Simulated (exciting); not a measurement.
Two BSE runs for the F K edge of RbMgF3, space group Pm-3m. Run A: exciting, all-electron LAPW+lo, LDA, exchange and screened direct term (singlet BSE), 4×4×4 shifted k points, 30 conduction bands, |G+q| up to 3 bohr⁻¹, full RPA screening with nempty = 55, Lorentzian half width 0.45 eV. Run B has a fault in its input.

Energy from the Kohn–Sham onset, core level to the lowest empty state found on the meshes used; one zero for both, scaled to A's maximum:

```tsv
E (eV)	A	B
-6.0	0.01	0.03
-5.5	0.01	0.04
-5.0	0.02	0.05
-4.5	0.02	0.06
-4.0	0.03	0.09
-3.5	0.03	0.14
-3.0	0.04	0.26
-2.5	0.06	0.60
-2.0	0.09	1.38
-1.5	0.14	1.73
-1.0	0.30	1.09
-0.5	0.65	0.59
0.0	0.99	0.45
0.5	0.94	0.33
1.0	0.93	0.25
1.5	0.62	0.26
2.0	0.46	0.26
2.5	0.43	0.26
3.0	0.42	0.25
3.5	0.43	0.21
4.0	0.33	0.19
4.5	0.34	0.13
5.0	0.27	0.11
5.5	0.20	0.12
6.0	0.18	0.13
6.5	0.20	0.12
7.0	0.19	0.10
7.5	0.16	0.09
8.0	0.13	0.08
8.5	0.11	0.07
9.0	0.10	0.06
9.5	0.08	0.06
10.0	0.08	0.06
10.5	0.08	0.06
11.0	0.08	0.07
11.5	0.08	0.09
12.0	0.10	0.13
12.5	0.12	0.16
13.0	0.16	0.15
13.5	0.18	0.13
14.0	0.17	0.12
14.5	0.16	0.10
15.0	0.14	0.09
15.5	0.12	0.09
16.0	0.11	0.09
16.5	0.11	0.09
17.0	0.10	0.09
17.5	0.11	0.10
18.0	0.11	0.10
18.5	0.12	0.12
19.0	0.16	0.11
19.5	0.16	0.08
20.0	0.12	0.06
20.5	0.10	0.05
21.0	0.08	0.05
21.5	0.07	0.05
```

What most likely went wrong in run B?

Far too few empty states in the screening (empty states in the screening from 55 to 3). The spectrum differs from run A by 112 % r.m.s. Moving the earlier curve by -2.0 eV leaves 41 %. The highest maximum lies at -1.4 eV (1.75), against 0.1 eV (1.00). The first bright state moves from -0.62 to -2.00 eV. Too few states underscreen, so the attraction is too strong. Other settings could leave a like mark; this is the change that was made.

Measured cost of the runs behind these results (exciting, LDA, LAPW, RbMgF3, 5 atoms, k-mesh 4×4×4), all on 2 MPI ranks of Intel Xeon at 2.50GHz (Skylake/Cascade Lake), shared host:

| run | empty bands | wall time |
| --- | --- | --- |
| SCF | – | 1.8 min |
| core-level BSE | 30 | 61 min |
| core-level BSE, from stored matrix elements (altered settings) | 30 | 30 min |

Each time is that of one step. Some steps read the files of earlier runs, which need not all be listed here.

[Banner, clock and machine lines of the logs are left out without a mark of their own.]

[Logs are printed without paths, hosts, clocks, repeated set-up lines and the standing remarks that a program may print on its own settings, such as how far it seeks lower states.]

[Hosts, paths, dates, database ids (printed as entryN), source tags and the programs' standing remarks are cut or masked in the printed files.]
